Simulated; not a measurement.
## LaNbO4 (C2/c):H_i (+1), local modes and isotope shifts

Which modes are local to H_i in LaNbO4 (C2/c), and how do they shift with mass?

Calculated with an electronic-structure code; plane-wave PAW DFT, LDA; finite-displacement force constants among the atoms nearest to a defect, the others at rest.

## 1. Starting point

The cell holds 49 atoms: 8 La, 8 Nb, 32 O and 1 H. Cell: a = 7.158 Å, b = 11.267 Å, c = 10.202 Å, α = 90.0°, β = 129.8°, γ = 90.0°. It derives from LaNbO4 (space group C2/c). Nearest the centre at fractional (0.500, 0.151, 0.375): H49 at 1.61 Å, O17 at 1.97 Å, O20 at 2.14 Å, O13 at 2.23 Å, O16 at 2.23 Å, O21 at 2.34 Å, O48 at 2.53 Å, La28 at 2.57 Å. The cell carries charge +1.

The cell's shortest repeat is 7.2 Å.

## 2. Vibrational modes, charge +1

Displacing only the atoms next to the defect is far cheaper than the whole cell and serves for modes that stay there; each atom costs up to six self-consistent solves.

The 7 atoms nearest to the defect's light atom are displaced in turn, the others stay at rest.

Input file phon.qp1/input.yaml:

```yaml
crystal:
  lattice:
    - [7.15764699, 0.0, 0.06930298]
    - [0.0, 11.26675315, 0.0]
    - [-6.59937177, 0.0, 7.78023193]
  atoms:
    - { symbol: La, position: [0.00627771055, 0.36739098838, 0.37718156355] }
    - { symbol: La, position: [0.50455026488, 0.86701520163, 0.37643460751] }
    - { symbol: La, position: [0.00589405615, 0.6282422273, 0.12625190796] }
    - { symbol: La, position: [0.50165535537, 0.12536068021, 0.12558778826] }
    - { symbol: Nb, position: [0.00554904871, 0.89675559716, 0.37764098928] }
    - { symbol: Nb, position: [0.52301462534, 0.41568852148, 0.37431660975] }
    - { symbol: Nb, position: [-0.00521192375, 0.08781583965, 0.12635599352] }
    - { symbol: Nb, position: [0.50160549248, 0.59895294116, 0.12039124115] }
    - { symbol: O, position: [0.27275637412, 0.46904417048, 0.14772551408] }
    - { symbol: O, position: [0.77406059395, 0.96318178419, 0.15114811946] }
    - { symbol: O, position: [0.23106997879, 0.96476313624, 0.09954817234] }
    - { symbol: O, position: [0.73702824157, 0.46490126558, 0.10244779437] }
    - { symbol: O, position: [0.23614192889, 0.02814828646, 0.35263897145] }
    - { symbol: O, position: [0.73120543743, 0.53079878957, 0.35176639355] }
    - { symbol: O, position: [0.28494995734, 0.52442675412, 0.40417548122] }
    - { symbol: O, position: [0.7702820097, 0.03059824527, 0.4012133677] }
    - { symbol: O, position: [0.34922784301, 0.28575039517, 0.3998148707] }
    - { symbol: O, position: [0.86026160635, 0.79058554978, 0.42508821764] }
    - { symbol: O, position: [0.14864061926, 0.78995959592, 0.32846126] }
    - { symbol: O, position: [0.64493914986, 0.29453132536, 0.32771415328] }
    - { symbol: O, position: [0.15833535726, 0.20407227358, 0.09908897155] }
    - { symbol: O, position: [0.64894139948, 0.70403012122, 0.07497779723] }
    - { symbol: O, position: [0.36191165351, 0.70383665272, 0.17352825513] }
    - { symbol: O, position: [0.86172408688, 0.20060024226, 0.17769463108] }
    - { symbol: La, position: [0.00591647021, 0.36570708384, 0.87886510872] }
    - { symbol: La, position: [0.50312389183, 0.86748942965, 0.87418962595] }
    - { symbol: La, position: [0.00848348903, 0.62918615719, 0.62937317295] }
    - { symbol: La, position: [0.50569339015, 0.12470842961, 0.62756991165] }
    - { symbol: Nb, position: [0.00425424784, 0.89709238171, 0.87537076369] }
    - { symbol: Nb, position: [0.50446646169, 0.39835797073, 0.87637982447] }
    - { symbol: Nb, position: [0.00446439459, 0.09598801643, 0.62607366079] }
    - { symbol: Nb, position: [0.50691496368, 0.59607561091, 0.62872432997] }
    - { symbol: O, position: [0.271113062, 0.46406799266, 0.65119759892] }
    - { symbol: O, position: [0.77165979046, 0.96279465569, 0.65187173953] }
    - { symbol: O, position: [0.23580033829, 0.96349281214, 0.60059394271] }
    - { symbol: O, position: [0.74686450079, 0.46338137527, 0.60571037717] }
    - { symbol: O, position: [0.23800712648, 0.03013157463, 0.85083816038] }
    - { symbol: O, position: [0.73814461878, 0.52995344221, 0.85160900677] }
    - { symbol: O, position: [0.27260921867, 0.53113422665, 0.90041814179] }
    - { symbol: O, position: [0.76658183932, 0.02974575281, 0.89867642585] }
    - { symbol: O, position: [0.36295828143, 0.29272237771, 0.92788257001] }
    - { symbol: O, position: [0.8608623381, 0.79072946898, 0.92456424909] }
    - { symbol: O, position: [0.15127010878, 0.79045760976, 0.82931782995] }
    - { symbol: O, position: [0.64443917197, 0.29235080091, 0.82330943102] }
    - { symbol: O, position: [0.14722959648, 0.20254772131, 0.5757671789] }
    - { symbol: O, position: [0.64717790851, 0.70086440723, 0.57555039703] }
    - { symbol: O, position: [0.36050481056, 0.70275831337, 0.6741098515] }
    - { symbol: O, position: [0.86366632774, 0.20117224805, 0.67935303735] }
    - { symbol: H, position: [0.2801372929, 0.24478447251, 0.28722413998] }
  host:
    repeats: [1, 1, 2]
    atoms:
      - { symbol: La, position: [0.0, 0.3685484, 0.75] }
      - { symbol: La, position: [0.5, 0.8685484, 0.75] }
      # ... 22 more atoms of the perfect host
total_charge: 1
basis:
  ecutwfc: 420
  xc_grid: 2
hamiltonian:
  xc: lda
kpoints:
  mp_grid: { grid: [1, 1, 1] }
scf:
  occupations: { method: fermi_dirac, width: 0.01 }
  max_iter: 80
output: {}
checkpoint:
  read: "../qp1.relax_smeared.run"
  write: "../phon.qp1.run"
  compress: false
  write_wavefunctions: false
  write_every: 100000
phonons:
  supercell: [1, 1, 1]
  displaced_sites: [5, 6, 16, 19, 20, 23, 48]
```

The run is started by

```sh
$ dft run input.yaml --threads 4 --pin off --max-ram 7536MiB --backend cpu --events-out ev --progress --plain --runs-dir out
```

Numbers of over 12 decimals in the logs are rounded to 6 here.

Log:

```text
[... repeated set-up lines and file paths are left out, and long positions are rounded to six places ...]
Engine: dft, x86_64-unknown-linux-gnu
Pseudopotentials: kind: paw
Pseudopotential: La, paw, valence charge 11, recommended cutoff 420 eV (normal), La.paw
Pseudopotential: Nb, paw, valence charge 13, recommended cutoff 420 eV (normal), Nb.paw
Pseudopotential: O, paw, valence charge 6, recommended cutoff 420 eV (normal), O.paw
Pseudopotential: H, paw, valence charge 1, recommended cutoff 420 eV (normal), H.paw
Functional definition: SPW92
  exchange = slater_x
  correlation = pw_c
Crystal: 49 atoms, lattice volume = 632.578 Å³
Basis set: ecut = 420 eV, 12307 PW (Γ), exchange–correlation on 96×160×144 points (8 copies of the dense FFT grid, shifted against one another)
Bands: 241, of which v1, the nominal top of the filled ones, is band 192 counted from 1 (191 counted from 0)
Symmetry: 1 space group operations
k-points: 1
Non-local potential: La, projectors of the file, l = 0: 3, l = 1: 2, l = 2: 2, l = 3: 3
Non-local potential: Nb, projectors of the file, l = 0: 3, l = 1: 2, l = 2: 2, l = 3: 1
Non-local potential: O, projectors of the file, l = 0: 2, l = 1: 2, l = 2: 1
Non-local potential: H, projectors of the file, l = 0: 2, l = 1: 1
PAW form: soft (Blöchl's): semilocal exchange-correlation on the pseudo side does not see the compensation charge
PAW frozen core: La, regenerated for the run's functional, and the local potential with it (the file was generated under x = pbe(κ = 0.804, μ = 0.219515), c = pbe(β = 0.066725))
PAW frozen core: Nb, regenerated for the run's functional, and the local potential with it (the file was generated under x = pbe(κ = 0.804, μ = 0.219515), c = pbe(β = 0.066725))
PAW frozen core: O, regenerated for the run's functional, and the local potential with it (the file was generated under x = pbe(κ = 0.804, μ = 0.219515), c = pbe(β = 0.066725))
PAW one-centre angular grid: La, 590 points (default); XC on 64 Gauss nodes
PAW one-centre angular grid: Nb, 590 points (default); XC on 64 Gauss nodes
PAW one-centre angular grid: O, 110 points (default); XC on 64 Gauss nodes
PAW one-centre angular grid: H, 110 points (default); XC on 64 Gauss nodes
Initial density: read from a saved state, or passed on in memory by an earlier SCF of this step, an earlier step, the calling program or the single point that the run made first
Initial wavefunctions: those read from a saved state, or passed on in memory by an earlier step or the calling program
Functional: x = slater, c = lda
iter 1 solved again at ethr=2.05e-11 eV; its pass at ethr=3.10e-3 eV (dr2=7.87e-8 eV) is discarded
SCF iter   1: F=—  HF=-102017.874326 eV  |F-HF|=—  |Δ(HF+E_count)|=         —  Δρ=3.58e-6  dr2=7.87e-8  ethr=2.05e-11  ⟨swp⟩=4.0  Hψ=682  notcnv=0
preconditioner: auto → Resta (q_TF=auto, 2.511 Å⁻¹)  ε∞=5.8  [insulator: Δε(μ)=3.445 eV  Ē_g=11.761 eV  σ=0.010 eV  W_gap=1.00  n_scr=164 (ndim 8)  ℏωp=25.7 eV  f_vac=0.025  D(μ)=0.00/eV (n_scr^D=0)  ε∞_Penn≈5.8]
SCF iter   2: F=—  HF=-102017.874326 eV  |F-HF|=—  |Δ(HF+E_count)|=   1.27e-8  Δρ=1.45e-6  dr2=1.39e-8  ethr=2.05e-11  ⟨swp⟩=2.0  Hψ=393  notcnv=0
SCF iter   3: F=—  HF=-102017.874326 eV  |F-HF|=—  |Δ(HF+E_count)|=   1.46e-9  Δρ=6.98e-7  dr2=4.76e-9  ethr=3.62e-12  ⟨swp⟩=2.0  Hψ=337  notcnv=0
SCF iter   4: F=—  HF=-102017.874326 eV  |F-HF|=—  |Δ(HF+E_count)|=  1.16e-10  Δρ=6.18e-7  dr2=2.31e-9  ethr=1.24e-12  ⟨swp⟩=2.0  Hψ=393  notcnv=0
SCF iter   5: F=-102017.874326 eV  HF=-102017.874326 eV  |F-HF|=2.91e-11  |Δ(HF+E_count)|=  4.66e-10  Δρ=9.92e-8  dr2=6.07e-11  ethr=1.00e-12  ⟨swp⟩=4.0  Hψ=1039  notcnv=0
SCF 1 converged in 5 iterations: F = -102017.874326 eV  dr2 = 6.07e-11
[...]
SCF 2 converged in 10 iterations: F = -102017.874276 eV  dr2 = 1.63e-12
[...]
SCF 3 converged in 5 iterations: F = -102017.874280 eV  dr2 = 2.59e-12
[...]
SCF 8 converged in 9 iterations: F = -102017.874311 eV  dr2 = 4.38e-12
[...]
SCF 9 converged in 5 iterations: F = -102017.874311 eV  dr2 = 4.46e-12
[...]
SCF 10 converged in 9 iterations: F = -102017.874298 eV  dr2 = 5.63e-12
[...]
SCF 11 converged in 6 iterations: F = -102017.874288 eV  dr2 = 6.08e-13
[...]
SCF 12 converged in 10 iterations: F = -102017.874279 eV  dr2 = 4.48e-12
[...]
SCF 13 converged in 5 iterations: F = -102017.874260 eV  dr2 = 5.07e-12
[...]
SCF 14 converged in 9 iterations: F = -102017.874284 eV  dr2 = 5.42e-12
[...]
SCF 39 converged in 6 iterations: F = -102017.874235 eV  dr2 = 9.05e-13
[...]
SCF 40 converged in 11 iterations: F = -102017.874202 eV  dr2 = 1.02e-12
[...]
SCF 41 converged in 5 iterations: F = -102017.874238 eV  dr2 = 5.75e-12
[...]
SCF 42 converged in 10 iterations: F = -102017.874194 eV  dr2 = 2.74e-12
[...]
SCF 43 converged in 5 iterations: F = -102017.874215 eV  dr2 = 5.31e-12
SCF converged after 5 iterations
Free energy (F): -102017.874326 eV
Harris-Foulkes:  -102017.874326 eV  (|F-HF|=2.91e-11)
Internal energy: -102017.874326 eV  (E = F + TS)
E sigma→0 (E₀):  -102017.874326 eV
Fermi energy:    11.145398 eV
--- Per-component energies (eV) ---
  E_band       = -1250.569990
  E_kinetic    = 10311.884053
  E_local      = -21405.000711  (includes V_loc(G=0)·N_el)
  E_nonlocal   = 3357.172316
  E_hartree    = 7485.662602
  E_xc         = -4840.619043
  E_vxc        = -5887.105538  (∫ρ·V_xc dr)
  E_paw        = -70376.695851  (= ΣΔE_a)
  E_vpaw       = -2598.924382  (= ΣTr[D̂ρ^β])
  E_aug_tail   = 0.079217  (compensation charges beyond the density's cutoff)
  E_ewald      = -26559.445683
  E_core_change = 9.088773  (= ΣΔE_core)
  E_smearing   = -0.000000  (= −TS)
  E_closure    = -0.000000  (closes the sum)
  E_deformation_potential = 19.775777  (in the stress; not in F)
  Σ components = -102017.874326   (vs F -102017.874326, Δ=0.00e0)
--- Forces (eV/Å), atoms counted from 1 ---
  atom   1  La    -0.00298612    -0.00266829    -0.00393973
  atom   2  La     0.00209432    -0.00028532     0.00196471
  [... 1 atom left out ...]
  atom   4  La     0.00131483    -0.00307536    -0.00077094
  [... 8 atoms left out ...]
  atom  13  O     -0.00057671    -0.00257760     0.00213794
  [... 2 atoms left out ...]
  atom  16  O     -0.00112892     0.00113287     0.00044472
  atom  17  O      0.00037502    -0.00276514    -0.00169825
  [... 2 atoms left out ...]
  atom  20  O     -0.00081163    -0.00003390     0.00084066
  atom  21  O     -0.00089276     0.00214718     0.00048256
  [... 6 atoms left out ...]
  atom  28  La     0.00138013    -0.00052796    -0.00281375
  [... 2 atoms left out ...]
  atom  31  Nb     0.00386772     0.00132927    -0.00293853
  [... 16 atoms left out ...]
  atom  48  O     -0.00107777    -0.00009856     0.00122355
  atom  49  H     -0.00012671     0.00209119     0.00413532
  max |Σ_I F_I| component: 1.64e-6 eV/Å
--- Band table (eV) ---
  k-point 0: bands = ["-44.9056", "-44.6622", "-44.6617", "-44.5968", [... 233 left out ...] "15.0625", "15.0635", "15.0730", "15.0812"]
--- Phonons: 42 displaced members + reference (amplitude 0.0025 Å, Σ member SCF iterations 312) ---
  symmetry images taken by strict's conditions (phonons.symmetry_images: auto; settled by no image being taken that strict refuses)
  force constants formed among 7 of 49 sites (Nb 5, Nb 6, O 16, O 19, O 20, O 23, H 48); the other 42 at rest. The modes move the named sites alone.
  the frequencies, the zero-point energy and the sums are of the block with the acoustic sum rule laid on its rows. Row sums over every site: 2.0e-4 eV/Å² at the most
  transpose residual: 3.7e-4 eV/Å²
  largest component of a force at the reference: 8.5e-3 eV/Å on a named site, 3.9e-3 eV/Å on a site at rest
  frequencies among the named sites at Γ of the cell (cm⁻¹): 182.74 206.73 209.67 218.86 222.09 237.48 258.70 289.43 299.17 315.97 354.87 357.44 397.74 422.79 506.10 600.98 699.69 731.14 848.17 1191.76 2751.79
  unstable modes among the named sites: 0
  frequencies as built, with no sum rule (cm⁻¹): 182.74 206.73 209.66 218.86 222.09 237.48 258.70 289.43 299.17 315.97 354.87 357.44 397.74 422.79 506.10 600.98 699.69 731.14 848.15 1191.75 2751.79
  zero-point energy: 0.700716 eV/cell   skipped modes (ω ≤ 0): 0
  not written: the harmonic force-constant file, the file of eigenvectors (these modes' are written with the force constants), the density of states and the dispersion, which are of every site
```

It took 67 s on 4 threads of Intel Xeon 6975P-C (Granite Rapids), shared host; peak memory 0.94 GiB.

Frequencies (cm⁻¹): 183, 207, 210, 219, 222, 237, 259, 289, 299, 316, 355, 357, 398, 423, 506, 601, 700, 731, 848, 1192, 2752.

The highest modes, neighbours within 0.3 cm⁻¹ together, with the atoms that hold the largest share of the mass-weighted motion:

```csv
mode (cm⁻¹),modes,mostly on,share
2752,1,H49,0.94
1192,1,H49,0.95
848,1,H49,0.92
731,1,3 O atoms,0.89
700,1,3 O atoms,0.88
601,1,2 O atoms,0.84
506,1,O17,0.81
423,1,3 O atoms,0.89
398,1,4 O atoms,0.92
357,1,2 Nb atoms,0.66
355,1,2 Nb atoms,0.69
316,1,4 O atoms,0.82
```

Displacements in the mode at 2752 cm⁻¹, the longest set to 1:

```csv
atom,x,y,z
H49,0.19,-0.55,-0.81
O17,-0.02,0.03,0.05
```

The same force constants with one atom's mass changed (harmonic; one of equivalent atoms and modes; a selection: the three modes with most weight on each atom were tried, and rows pass where the shift fits the atom's share). 0.113 u is the muon, whose zero-point motion makes the harmonic value poor.

```csv
atom,mass (u),new mass (u),mode (cm⁻¹),with the new mass (cm⁻¹),old over new
H49,1.008,0.113,2752,7979,0.345
H49,1.008,0.113,1192,3473,0.343
H49,1.008,0.113,848,2454,0.346
H49,1.008,2.014,2752,2007,1.371
H49,1.008,2.014,1192,869,1.371
H49,1.008,2.014,848,625,1.356
H49,1.008,3.016,2752,1689,1.629
H49,1.008,3.016,1192,744,1.603
H49,1.008,3.016,848,538,1.575
O21,15.999,17.999,601,579,1.038
O17,15.999,17.999,506,483,1.048
O17,15.999,17.999,289,282,1.028
O21,15.999,17.999,289,285,1.017
O21,15.999,17.999,210,205,1.023
```

## 3. Outcome

- atoms displaced: 7
- highest modes: 2752, 1192, 848, 731 cm⁻¹
- highest mode lies on: H49, share 0.94

What this shows: The highest mode among the displaced atoms lies at 2752 cm⁻¹, with a share of 0.94 on H49. More than 3 % above the host's highest zone-centre mode (819 cm⁻¹, from a linear-response run of the host's unit cell, which may be at another functional or a lower cutoff, so it is good to some per cent) lie 2752 cm⁻¹ (H49), 1192 cm⁻¹ (H49), 848 cm⁻¹ (H49). A mode above the host's spectrum can't spread into the crystal, and holding atoms can only lower the highest mode, so that one is local unless the host has higher modes off the zone centre. In the relaxed cell the nearest neighbours of H49 are O17 at 1.02 Å, O21 at 1.59 Å and Nb6 at 2.35 Å. Deuterium moves the 2752 cm⁻¹ mode to 2007 cm⁻¹, a ratio of 1.371 against √2 = 1.414 for a hydrogen on a fixed wall. These values are harmonic: anharmonicity lowers a free stretch of hydrogen by some per cent, and for hydrogen in a short hydrogen bond or a bridge it is much larger. Limits: harmonic modes at zero temperature, the far atoms held, one cell of 49 atoms sampled at the zone centre, and LDA's own bond lengths, which move frequencies by a few per cent.

[Logs are printed without paths, hosts, clocks, repeated set-up lines and the standing remarks that a program may print on its own settings, such as how far it seeks lower states.]

[Hosts, paths, dates, database ids (printed as entryN), source tags and the programs' standing remarks are cut or masked in the printed files.]

[For some hosts the program warned that the k-mesh of the response run may be too coarse for force constants and the static dielectric constant; such warnings are not shown here.]
